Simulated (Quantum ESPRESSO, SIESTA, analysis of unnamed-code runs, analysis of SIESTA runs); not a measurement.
# How large a cell does V_Ca in CaO (Fm-3m) need? (SIESTA), part 2 of 4

Question: how do the transition levels of V_Ca in CaO (Fm-3m) move as the supercell grows, and does the point-charge correction take the size dependence out? The smallest model is a cell of 32 host atoms with 1 Ca taken out.

SIESTA 5.4.2; SIESTA numerical-orbital DFT, PBEsol, DZP basis, PseudoDojo 0.4.1 potentials converted to PSML; charged supercells of growing size in a uniform background.

So far. Step 2 (The host's cell): Its volume ends at 29.68 Å³, and the gap on a dense mesh is 3.21 eV.

## Step 3: 32 host atoms, images 8.5 Å apart

Level of this step: SIESTA numerical-orbital DFT, PBEsol, DZP basis, PseudoDojo 0.4.1 potentials converted to PSML; relaxation of all atoms of a defect supercell at fixed charge in a uniform background (SIESTA).

The defect-free supercell is relaxed from displaced atoms, and its energy is tested against a dense mesh; then each charge state relaxes from random displacements.

defect.fdf

```
SystemName                      Ca15O16
SystemLabel                     defect
NumberOfSpecies                 2
NumberOfAtoms                   31
%block ChemicalSpeciesLabel
  1   20 Ca
  2    8 O
%endblock ChemicalSpeciesLabel
LatticeConstant                 1.0 Ang
%block LatticeVectors
    -4.914316000     4.914668000     4.914668000
     4.914668000    -4.914316000     4.914668000
     4.914668000     4.914668000    -4.914316000
%endblock LatticeVectors
AtomicCoordinatesFormat         Fractional
%block AtomicCoordinatesAndAtomicSpecies
    -0.002161857     0.004546934     0.002593189  1
    -0.005960728     0.244300702     0.748172686  1
    -0.002884478     0.501922359     0.495332673  1
     0.004100000     0.747719020     0.253179833  1
     0.252938494    -0.004216144     0.749695170  1
     0.255907690     0.500006795     0.253846009  1
     0.250000000     0.750000000     0.000000000  1
     0.500590572    -0.004723974     0.502068501  1
     0.506004148     0.252006255     0.255765966  1
     0.496531647     0.500820294     0.003665215  1
     0.504993416     0.748835231     0.753718017  1
     0.751949576     0.004254407     0.247334246  1
     0.750000000     0.250000000     0.000000000  1
     0.755880840     0.506282947     0.755282933  1
     0.750000000     0.750000000     0.500000000  1
     0.003790417     0.005614318     0.499581272  2
     0.003162444     0.255942892     0.256339645  2
     0.000000000     0.500000000     0.000000000  2
     0.000000000     0.750000000     0.750000000  2
     0.245316230    -0.005906089     0.249399757  2
     0.256935698     0.253455369     0.001904730  2
     0.249597438     0.497203820     0.754263853  2
     0.249275940     0.755835757     0.501612927  2
     0.500000000     0.000000000     0.000000000  2
     0.495298929     0.246616366     0.751643335  2
     0.503492846     0.496484915     0.498665000  2
     0.500000000     0.750000000     0.250000000  2
     0.750000000     0.000000000     0.750000000  2
     0.750861847     0.246802105     0.494498867  2
     0.750000000     0.500000000     0.250000000  2
     0.744141149     0.744575943    -0.006226783  2
%endblock AtomicCoordinatesAndAtomicSpecies
%block kgrid.MonkhorstPack
    1   0   0  0.25
    0   1   0  0.25
    0   0   1  0.25
%endblock kgrid.MonkhorstPack
XC.Functional                   GGA
XC.Authors                      PBEsol
PAO.BasisSize                   DZP
PAO.EnergyShift                 0.02 Ry
Mesh.Cutoff                     300 Ry
NetCharge                       -2.0
OccupationFunction              FD
ElectronicTemperature           0.01 eV
MaxSCFIterations                150
SCF.MustConverge                true
SCF.Mixer.Method                Pulay
SCF.Mixer.Weight                0.2
SCF.Mixer.History               10
SCF.DM.Tolerance                3.0e-4
SCF.H.Tolerance                 3.0e-3 eV
WriteForces                     true
Charge.Mulliken                 end
SaveRho                         true
SaveElectrostaticPotential      true
Charge.Hirshfeld                end
Charge.Voronoi                  end
MD.TypeOfRun                    Broyden
MD.Steps                        90
MD.MaxForceTol                  0.04 eV/Ang
MD.MaxDispl                     0.15 Ang
WriteCoorStep                   true
AtomCoorFormatOut               Fractional
```

Command:

```console
$ OMP_NUM_THREADS=1 mpirun -n 4 siesta defect.fdf > defect.out
```

Log:

```text
Version         : 5.4.2

                           ***********************
                           *  WELCOME TO SIESTA  *
                           ***********************

[...]
reinit: Reading from file defect.fdf

reinit: -----------------------------------------------------------------------
reinit: System Name: Ca15O16
reinit: -----------------------------------------------------------------------
reinit: System Label: defect
reinit: -----------------------------------------------------------------------

initatom: Reading input for the pseudopotentials and atomic orbitals ----------
Species number:   1 Atomic number:   20 Label: Ca
Species number:   2 Atomic number:    8 Label: O

[... pseudopotential checks and orbital generation ...]

prinput: Basis input

PAO.BasisType split

%block ChemicalSpeciesLabel
    1   20 Ca                      # Species index, atomic number, species label
    2    8 O                       # Species index, atomic number, species label
%endblock ChemicalSpeciesLabel

%block PAO.Basis                 # Define Basis set
# WARNING: This information might be incomplete!
Ca                    4                    # Species label, number of l-shells
 n=3   0   1                         # n, l, Nzeta
   2.985
   1.000
 n=4   0   2                         # n, l, Nzeta
   7.641      5.978
   1.000      1.000
 n=3   1   1                         # n, l, Nzeta
   3.360
   1.000
 n=4   1   1                         # n, l, Nzeta
   7.641
   1.000
O                     2                    # Species label, number of l-shells
 n=2   0   2                         # n, l, Nzeta
   3.260      2.224
   1.000      1.000
 n=2   1   2 P   1                   # n, l, Nzeta, Polarization, NzetaPol
   3.866      2.622
   1.000      1.000
%endblock PAO.Basis

prinput: ----------------------------------------------------------------------

coor:   Atomic-coordinates input format  =     Fractional

[...]
siesta: System type = bulk

initatomlists: Number of atoms, orbitals, and projectors:     31   343   478

[... echo of the settings ...]

siesta: k-grid: Number of k-points = 1
siesta: k-points from Monkhorst-Pack grid
siesta: k-cutoff (effective) =     4.256 Ang
siesta: k-point supercell and displacements
siesta: k-grid:     1     0     0      0.250
siesta: k-grid:     0     1     0      0.250
siesta: k-grid:     0     0     1      0.250

diag: Algorithm                                     = D&C
diag: Absolute tolerance                            =  0.100E-15
diag: Orthogonalization factor                      =  0.100E-05

superc: Internal auxiliary supercell:     3 x     3 x     3  =      27
superc: Number of atoms, orbitals, and projectors:    837   9261  12906

                     ====================================
                        Begin Broyden opt. move =      0
                     ====================================

[...]
superc: Internal auxiliary supercell:     3 x     3 x     3  =      27
superc: Number of atoms, orbitals, and projectors:    837   9261  12906

outcell: Unit cell vectors (Ang):
       -4.914316    4.914668    4.914668
        4.914668   -4.914316    4.914668
        4.914668    4.914668   -4.914316

outcell: Cell vector modules (Ang)   :    8.512251    8.512251    8.512251
outcell: Cell angles (23,13,12) (deg):    109.4693    109.4693    109.4693
outcell: Cell volume (Ang**3)        :    474.8348
[...]
Initializing Density Matrix...

[...]
DM filled with atomic data:
Note: For starting DM, Qtot, Tr[D*S] =        248.00000000        246.00000000

InitMesh: MESH = 80 x 80 x 80 = 512000
InitMesh: Mesh cutoff (required, used) =   300.000   366.128 Ry
[...]
iscf     Eharris(eV)        E_KS(eV)     FreeEng(eV)     dDmax    Ef(eV) dHmax(eV)
   scf:    1   -22867.136221   -22938.697461   -22938.697461  1.878673 -2.546867  8.849185
   scf:    2   -22574.860461   -22837.604807   -22837.604807  2.913877 -0.953135 29.223530
   scf:    3   -22976.131934   -22957.007454   -22957.007454  2.307903 -3.640659  2.265910
[...]
[... rows ...]
   Tot    0.006316   -0.020129    0.007058
   Max    0.070869
   Res    0.019276    sqrt( Sum f_i^2 / 3N )
   Max    0.070869    constrained

Stress tensor Voigt[x,y,z,yz,xz,xy] (kbar):       28.01       28.10       28.18        0.09        0.17        0.21
[...]
====================================
                        Begin Broyden opt. move =      6
                     ====================================

[...]
Re-using DM from previous geometries...
Number of DMs in history: 1
 DM extrapolation coefficients:
1   1.00000
New DM after history re-use:

[...]
iscf     Eharris(eV)        E_KS(eV)     FreeEng(eV)     dDmax    Ef(eV) dHmax(eV)
[...]
scf:    2   -22960.454576   -22960.456832   -22960.456832  0.003700 -4.522093  0.134259
   scf:    3   -22960.458132   -22960.457851   -22960.457851  0.002493 -4.522225  0.003597
   scf:    4   -22960.457864   -22960.457859   -22960.457859  0.000192 -4.522304  0.000494

SCF Convergence by DM+H criterion
[...]
SCF cycle converged after 4 iterations

[...]
siesta: E_KS(eV) =           -22960.4579

siesta: Atomic forces (eV/Ang):
     1   -0.008734    0.002663   -0.004596
     2    0.005168    0.005441    0.003074
     3   -0.027302    0.003990   -0.002932
     4    0.005631    0.012243    0.014079
     5   -0.007290   -0.006178   -0.001392
     6   -0.002867   -0.012760   -0.015617
[...]
29    0.011619    0.000387    0.003369
    30   -0.007841    0.006129   -0.016434
    31   -0.002832    0.006393    0.004395
   Tot    0.005034   -0.034538    0.002290
   Max    0.030881
   Res    0.012243    sqrt( Sum f_i^2 / 3N )
   Max    0.030881    constrained

Stress tensor Voigt[x,y,z,yz,xz,xy] (kbar):       27.67       27.80       27.83        0.11        0.14        0.16
[...]
outcoor: Relaxed atomic coordinates (fractional):
    0.00521110    0.00483505    0.01008902   1       1  Ca
    0.00507326    0.24973241    0.74589798   1       2  Ca
    0.00507835    0.49583884    0.50093768   1       3  Ca
    0.00483350    0.75869947    0.25498616   1       4  Ca
    0.25079594    0.00465685    0.74627191   1       5  Ca
    0.25106435    0.49556008    0.25556330   1       6  Ca
[...]
0.75048586    0.25002384    0.00049767   1      13  Ca
    0.74166886    0.49529172    0.74613931   1      14  Ca
    0.75092374    0.75037962    0.50078654   1      15  Ca
   -0.01645296   -0.01718615    0.50034723   2      16  O
   -0.01635013    0.25093058    0.23359731   2      17  O
    0.00027892    0.49961259    0.00023344   2      18  O
    0.00099003    0.75063698    0.75078485   2      19  O
    0.25007284   -0.01788121    0.23317543   2      20  O
    0.25074918    0.24981012    0.00109207   2      21  O
[...]
0.75046410    0.24968577    0.50046016   2      29  O
    0.75070394    0.50035819    0.25064133   2      30  O
    0.75036994    0.74984784    0.00056519   2      31  O

[...]
siesta: Final energy (eV):
siesta:  Band Struct. =   -5260.608181
siesta:       Kinetic =   10257.614411
siesta:       Hartree =    4888.803790
[...]
siesta:         Exch. =   -4448.705141
siesta:         Corr. =    -351.847207
[...]
siesta:   Exch.-corr. =   -4800.552348
siesta:  Ion-electron =  -20396.909586
siesta:       Ion-ion =  -12909.414126
[...]
siesta:         Total =  -22960.457859
siesta:         Fermi =      -4.522304

siesta: Stress tensor (static) (eV/Ang**3):
siesta:     0.017273    0.000099    0.000087
siesta:     0.000099    0.017349    0.000068
siesta:     0.000087    0.000068    0.017370

siesta: Cell volume =        474.834806 Ang**3

siesta: Pressure (static):
siesta:                Solid            Molecule  Units
siesta:          -0.00018876         -0.00018730  Ry/Bohr**3
siesta:          -0.01733096         -0.01719693  eV/Ang**3
siesta:         -27.76725401        -27.55252486  kBar

[...]
mulliken: Qtot =      248.000

Mulliken Atomic Populations:
Atom #   charge [q] valence [e]  Species
     1     0.460844    9.539156  Ca
     2     0.460390    9.539610  Ca
     3     0.460573    9.539427  Ca
     4     0.460101    9.539899  Ca
     5     0.460174    9.539826  Ca
     6     0.460671    9.539329  Ca
[...]
13     0.436253    9.563747  Ca
    14     0.460088    9.539912  Ca
    15     0.436135    9.563865  Ca
    16    -0.574437    6.574437  O
    17    -0.574812    6.574812  O
    18    -0.501876    6.501876  O
    19    -0.502096    6.502096  O
    20    -0.575320    6.575320  O
    21    -0.593328    6.593328  O
[...]
29    -0.593670    6.593670  O
    30    -0.501870    6.501870  O
    31    -0.593280    6.593280  O
 Total    -2.000000

[...]
Job completed
```

The steps and moves of this run count from the displaced start.

Step by step:

```
step  energy less that of the first step (eV)  largest force (eV/Å)
   0                                   0.0000                2.4628
   1                                  -1.2120                1.8884
   2                                  -2.2036                0.4518
   3                                  -2.2485                0.4612
   4                                  -2.2889                0.1226
   5                                  -2.2908                0.0738
   6                                  -2.2920                0.0399
```

The atoms that moved most (Å):

```
atom      dx      dy      dz  length
 O16  -0.009   0.016  -0.215   0.216
 O17  -0.041  -0.183  -0.009   0.188
 O25  -0.013   0.175   0.047   0.182
 O26   0.037  -0.016   0.166   0.171
 O22   0.163  -0.028   0.032   0.169
 O20  -0.162   0.003   0.044   0.168
 Ca3  -0.042   0.097  -0.018   0.107
Ca14  -0.029  -0.061  -0.079   0.104
```

The relaxed structure:

```xyz
31
Lattice="-4.9143 4.9147 4.9147 4.9147 -4.9143 4.9147 4.9147 4.9147 -4.9143" Properties=species:S:1:pos:R:3 pbc="T T T"
Ca    0.0477    0.0514   -0.0002
Ca    4.8683    2.4635   -2.4133
Ca    4.8739    0.0502    0.0001
Ca    4.9582   -2.4516    2.4994
Ca    2.4581    4.8774   -2.4119
Ca    2.4577    0.0546    2.4135
Ca    2.4583   -2.4504    4.9127
Ca    0.0469    4.8760   -0.0027
Ca    0.0433    2.4667    2.4093
Ca   -0.0432   -0.0376    4.9120
Ca    4.8653    2.4658    2.4075
Ca   -2.4577    4.9658    2.5053
Ca   -2.4569    2.4621    4.9147
Ca    2.4564    4.8781    2.4125
Ca    2.4588    2.4641    4.9174
O     2.4554    2.4626   -2.6242
O     2.4616   -0.1655    0.0049
O     2.4552   -2.4527    2.4557
O     7.3741    0.0059    0.0044
O    -0.1708    2.4629   -0.0048
O     0.0008    0.0101    2.4547
O     5.0872    2.4622   -0.0048
O     4.9144    0.0100    2.4555
O    -2.4588    2.4667    2.4560
O     2.4593    5.0912   -0.0001
O     2.4535    2.4691    2.6304
O     2.4600    0.0072    4.9133
O     0.0005    7.3789   -0.0006
O    -0.0013    4.9208    2.4560
O     0.0017    2.4624    4.9168
O     0.0005    0.0056    7.3703
```

The atoms nearest to the centre after the run:

```
atom  distance (Å)
 O17         2.623
 O16         2.624
 O20         2.628
 O22         2.630
 O26         2.630
 O25         2.634
Ca11         3.405
 Ca1         3.405
Ca12         3.405
 Ca6         3.406
 Ca9         3.411
 Ca3         3.411
 Ca2         3.411
 Ca8         3.415
 Ca4         3.415
 Ca5         3.417
```

At one point at (¼, ¼, ¼), where the host's energy differs from that of the run that gives the band edges, on a denser mesh, by 32 meV an atom:

```
charge  moment (μB)    outcome  structures computed  largest displacement of a host atom from its site (Å)  lowest empty less highest filled level (eV)
    −2            0  converged                    7                                                   0.17                                         5.10
    −1            1  converged                    6                                                   0.17                                         0.00
```

At charge −1 filled and empty levels, counted over both spins and all k-points, touch or overlap: the last carrier shares a level or a band, or the held moment keeps an electron of one spin above an empty level of the other.

By state, in eV; the first energy still holds the atoms taken out or put in:

```
charge  moment (μB)  energy over the host, electrons at the valence top  point-charge term  potential shift at far sites  its spread  correction
    −2            0                                             1059.13              0.668                         0.390       0.021      -0.113
    −1            1                                             1058.74              0.167                         0.282       0.021      -0.116
```

The relaxation ends 74 meV an atom lower, with a largest force of 0.040 eV/Å.

(Continued in part 3 of 4.)

[Logs are printed without paths, hosts, clocks, repeated set-up lines and the standing remarks that a program may print on its own settings, such as how far it seeks lower states.]

[Hosts, paths, dates, database ids (printed as entryN), source tags and the programs' standing remarks are cut or masked in the printed files.]

[Charge tables in the logs are Mulliken or Hirshfeld populations, whose sizes and signs can differ; where basis functions stand at a vacancy, SIESTA counts their charge against the missing atom's valence.]

[This study's Quantum ESPRESSO runs used version 7.5.]
